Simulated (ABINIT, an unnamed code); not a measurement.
# BP (P6_3mc): G0W0 on several meshes in ABINIT, part 2 of 2

Wanted: mesh dependence of G0W0 for BP (P6_3mc).

ABINIT 10.8.3.22 (patched build); LDA and many-body steps on it, plane waves. Known limits of the many-body steps: not at the basis limit; coarse k mesh.

So far. Step 4 (3×3×2): The gap on the mesh goes from 0.92 eV to 1.62 eV, a correction of +0.70 eV. Step 5 (Empty states on the mesh, 6×6×4 mesh, 55 bands): On this mesh the gap is 0.925 eV.

### 6. Screening, 6×6×4 mesh, 51 bands, screening to 114.3 eV

This step: RPA screening on LDA, plane waves, norm-conserving pseudopotentials.

Contents of run.abi:

```
acell 3*1.0 Angstrom
rprim 
  3.188315636131 0.000000000018 0.000000000000
  -1.594157818081 2.761162336164 0.000000000000
  0.000000000000 0.000000000000 5.290073530000
ntypat 2
znucl 5 15
natom 4
typat 1 1 2 2
xred 
  0.666666666667 0.333333333333 0.500407340000
  0.333333333333 0.666666666667 0.000407340000
  0.666666666667 0.333333333333 0.874592660000
  0.333333333333 0.666666666667 0.374592660000
pp_dirpath "pseudos"
pseudos "B.upf, P.upf"
ecut 34
ngkpt 6 6 4
nshiftk 1
shiftk 0 0 0
kptopt 1
chksymbreak 0
istwfk *1
occopt 1
irdwfk 1
optdriver 3
nband 51
ecuteps 4.2
inclvkb 2
awtr 1
symchi 1
indata_prefix "in"
outdata_prefix "out"
tmpdata_prefix "tmp"
```

The run is started by

```console
> abinit run.abi > log
```

Numbers of over 12 decimals in the logs are rounded to 6 here.

The log of the run:

```text
.Version 10.8.3.22 of ABINIT. v10.8.2 released Aug 2026.

 Symmetries : space group P6_3 m c (#186); Bravais hP (primitive hexag.)
[... echo of the input left out ...]
== DATASET  1 ==================================================================
-   mpi_nproc: 1, omp_nthreads: -1 (-1 if OMP is not activated)

--- !DatasetInfo
iteration_state: {dtset: 1, }
dimensions: {natom: 4, nkpt: 21, mband: 51, nsppol: 1, nspinor: 1, nspden: 1, mpw: 2997, }
cutoff_energies: {ecut:  34.0, pawecutdg:  -1.0, }
electrons: {nelect:   1.60000000E+01, charge:   0.00000000E+00, occopt:   1.00000000E+00, tsmear:   1.00000000E-02, }

 SCREENING: Calculation of the susceptibility and dielectric matrices

 Based on a program developped by R.W. Godby, V. Olevano, G. Onida, and L. Reining.
 Incorporated in ABINIT by V. Olevano, G.-M. Rignanese, and M. Torrent.
.Using double precision arithmetic ; gwpc =  8

[... cell and pseudopotentials left out ...]
--------------------------------------------------------------------------------

 ==== K-mesh for the wavefunctions ====
 Number of points in the irreducible wedge :    21
[... list of points left out ...]
 Together with 12 symmetry operations and time-reversal symmetry
 yields   144 points in the full Brillouin Zone.

 ==== Q-mesh for the screening function ====
 Number of points in the irreducible wedge :    21
[... list of points left out ...]
 Together with 12 symmetry operations and time-reversal symmetry
 yields   144 points in the full Brillouin Zone.

 setmesh: FFT mesh size selected  =    20x   20x   36
          total number of points  =        14400

 vcoul_init : cutoff-mode = AUXILIARY_FUNCTION
 q-points for optical limit:   1
     1)      0.000010    0.000020    0.000030

- screening: taking advantage of time-reversal symmetry
- Maximum band index for partially occupied states nbvw = 8
- Remaining bands to be divided among processors   nbcw = 43
- Number of bands treated by each node ~43

 Number of electrons calculated from density =   16.0000; Expected =   16.0000
 average of density, n =  0.050911
 r_s =    1.6738
 omega_plasma =   21.7651 [eV]

 calculating chi0 at frequencies [eV] :
  1    0.000000E+00    0.000000E+00
  2    0.000000E+00    2.176506E+01

--------------------------------------------------------------------------------
  q-point number  1        q = ( 0.000000, 0.000000, 0.000000) [r.l.u.]
--------------------------------------------------------------------------------
[... chi0 elements left out ...]
 For q-point:  0.000010 0.000020 0.000030
  dielectric constant =   9.3680
  dielectric constant without local fields =  10.2946

  Average fulfillment of the sum rule on Im[epsilon] for q-point    1 :     66.00  [%]
[... wings left out ...]
  q-point number  2        q = ( 0.166667, 0.000000, 0.000000) [r.l.u.]
--------------------------------------------------------------------------------
[... chi0 elements left out ...]
  Average fulfillment of the sum rule on Im[epsilon] for q-point    2 :     82.41  [%]

 [... 19 further q-points ...]
```

Numbers from this step:

* ε∞ with local fields, on this mesh, along the program's q direction: 9.368
* the same without local fields: 10.29
* plasma frequency: 21.77 eV
* plane waves in the screening matrix: 135

### 7. 6×6×4

This step: G0W0 on LDA, plane waves, norm-conserving pseudopotentials.

Changes to run.abi since step 6:

```diff
@@ -25,8 +25,17 @@
 irdwfk 1
-optdriver 3
+optdriver 4
 nband 51
+gwcalctyp 0
+ecutsigx 34
+symsigma 1
+nkptgw 2
+kptgw 
+  0.0000000000 0.0000000000 0.0000000000
+  0.3333333333 0.3333333333 0.0000000000
+bdgw 
+  7 10
+  6 11
 ecuteps 4.2
-inclvkb 2
-awtr 1
-symchi 1
+irdscr 1
+ppmodel 1
 indata_prefix "in"
```

The run is started by

```console
> abinit run.abi > log
```

The log of the run:

```text
.Version 10.8.3.22 of ABINIT. v10.8.2 released Aug 2026.

 Symmetries : space group P6_3 m c (#186); Bravais hP (primitive hexag.)
[... echo of the input left out ...]
== DATASET  1 ==================================================================
-   mpi_nproc: 1, omp_nthreads: -1 (-1 if OMP is not activated)

--- !DatasetInfo
iteration_state: {dtset: 1, }
dimensions: {natom: 4, nkpt: 21, mband: 51, nsppol: 1, nspinor: 1, nspden: 1, mpw: 2997, }
cutoff_energies: {ecut:  34.0, pawecutdg:  -1.0, }
electrons: {nelect:   1.60000000E+01, charge:   0.00000000E+00, occopt:   1.00000000E+00, tsmear:   1.00000000E-02, }

 SIGMA: Calculation of the GW corrections

 Based on a program developped by R.W. Godby, V. Olevano, G. Onida, and L. Reining.
 Incorporated in ABINIT by V. Olevano, G.-M. Rignanese, and M. Torrent.
.Using double precision arithmetic ; gwpc =  8

[... cell and pseudopotentials left out ...]
--------------------------------------------------------------------------------

 ==== K-mesh for the wavefunctions ====
 Number of points in the irreducible wedge :    21
[... list of points left out ...]
 Together with 12 symmetry operations and time-reversal symmetry
 yields   144 points in the full Brillouin Zone.

 ==== Q-mesh for screening function ====
 Number of points in the irreducible wedge :    21
[... list of points left out ...]
 Together with 12 symmetry operations and time-reversal symmetry
 yields   144 points in the full Brillouin Zone.

 vcoul_init : cutoff-mode = AUXILIARY_FUNCTION
 q-points for optical limit:   1
     1)      0.000010    0.000020    0.000030
 setmesh: FFT mesh size selected  =    27x   27x   54
          total number of points  =        39366

 Number of electrons calculated from density =   16.0000; Expected =   16.0000
[...]
number of omega for Sigma on real axis              0
 max omega for Sigma on real axis  [eV]           0.00
 zcut for avoiding poles [eV]                     0.10

 EPSILON^-1 parameters (SCR file):
 dimension of the eps^-1 matrix on file            135
 dimension of the eps^-1 matrix used               135
 number of plane-waves for wavefunctions          2973
 number of bands                                    51
 number of q-points in IBZ                          21
 number of frequencies                               2
 number of real frequencies                          1
 number of imag frequencies                          1

 matrix elements of self-energy operator (all in [eV])

 Perturbative Calculation

--- !SelfEnergy_ee
iteration_state: {dtset: 1, }
kpoint     : [   0.000,    0.000,    0.000, ]
spin       : 1
KS_gap     :    2.730
QP_gap     :    3.551
Delta_QP_KS:    0.821
data: !SigmaeeData |
     Band     E0 <VxcDFT>   SigX SigC(E0)      Z dSigC/dE  Sig(E)    E-E0       E
        7   7.603 -13.344 -15.064   1.581   0.795  -0.258 -13.455  -0.111   7.492
        8   7.603 -13.344 -15.064   1.581   0.795  -0.258 -13.455  -0.111   7.492
        9  10.332 -11.842  -7.111  -3.841   0.798  -0.253 -11.132   0.710  11.043
[...]
--- !SelfEnergy_ee
iteration_state: {dtset: 1, }
kpoint     : [   0.333,    0.333,    0.000, ]
spin       : 1
KS_gap     :    5.738
QP_gap     :    6.741
Delta_QP_KS:    1.003
data: !SigmaeeData |
     Band     E0 <VxcDFT>   SigX SigC(E0)      Z dSigC/dE  Sig(E)    E-E0       E
[...]
10  14.875 -12.470  -5.833  -5.370   0.772  -0.296 -11.493   0.977  15.852
       11  14.875 -12.470  -5.833  -5.370   0.772  -0.296 -11.493   0.977  15.852

== END DATASET(S) ==============================================================
================================================================================

 -outvars: echo values of variables after computation  --------
           etotal      0.0000000000E+00
            nband          51
             nkpt          21
          spgroup         186
 [... the other variables as echoed above ...]

 Calculation completed.
```

Numbers from this step:

```
G0W0 gap on the points computed              : 1.659 eV
starting gap on the mesh                     : 0.9249 eV
k of the valence top                         : 0, 0, 0
k of the conduction bottom                   : 0.3333, 0.3333, 0
Z at the valence top                         : 0.795
Z at the conduction bottom                   : 0.814
least direct G0W0 gap on the computed points : 3.551 eV
```

Against G0W0 in ABINIT (3×3×2 mesh, 51 bands, screening to 114.3 eV, Godby-Needs plasmon pole), the gap moves by +0.036 eV.

### 8. The runs together

```csv
run,mesh,bands,screening cutoff (eV),DFT gap (eV),gap on the mesh (eV),direct (eV),ε∞ used
3×3×2,3×3×2,51,114.3,0.925,1.623,3.547,12.92
6×6×4,6×6×4,51,114.3,0.925,1.659,3.551,9.37
```

### 9. Summary of results

* 3×3×2: 1.623 eV
* 6×6×4: 1.659 eV
* known limits: not at the basis limit; coarse k mesh

**Reading.** 6×6×4: +0.036 eV against 3×3×2. Bands and cutoff are finite, so the gap is not at the basis limit. The miss can reach some tenths of an eV and take either sign; the mesh is an error of its own. In the G0W0 runs levels were corrected at 2 k points alone, so a gap called «on the mesh» is the least over those, and an edge elsewhere would be missed. The 3×3×2 mesh is coarse for this cell, which bears on the long-range parts of exchange and screening.

[Paths, hosts, dates, memory and timing lines, banners, echoed tables and standing remarks are left out of the program output.]

[Logs are printed without paths, hosts, clocks, repeated set-up lines and the standing remarks that a program may print on its own settings, such as how far it seeks lower states.]

[Runs of the session that timed out or met a known fault of the program may be left out.]

[Hosts, paths, dates, database ids (printed as entryN), source tags and the programs' standing remarks are cut or masked in the printed files.]

[G0W0 gaps are taken among the corrected bands and points alone; a level outside them can change the order at an edge.]

[Where the unnamed code stands beside ABINIT at settings called matched, ABINIT's density can come from a denser mesh and the files from another edition; pairs whose starting gaps differed by over 0.03 eV were left out, so agreement reads better than it is.]
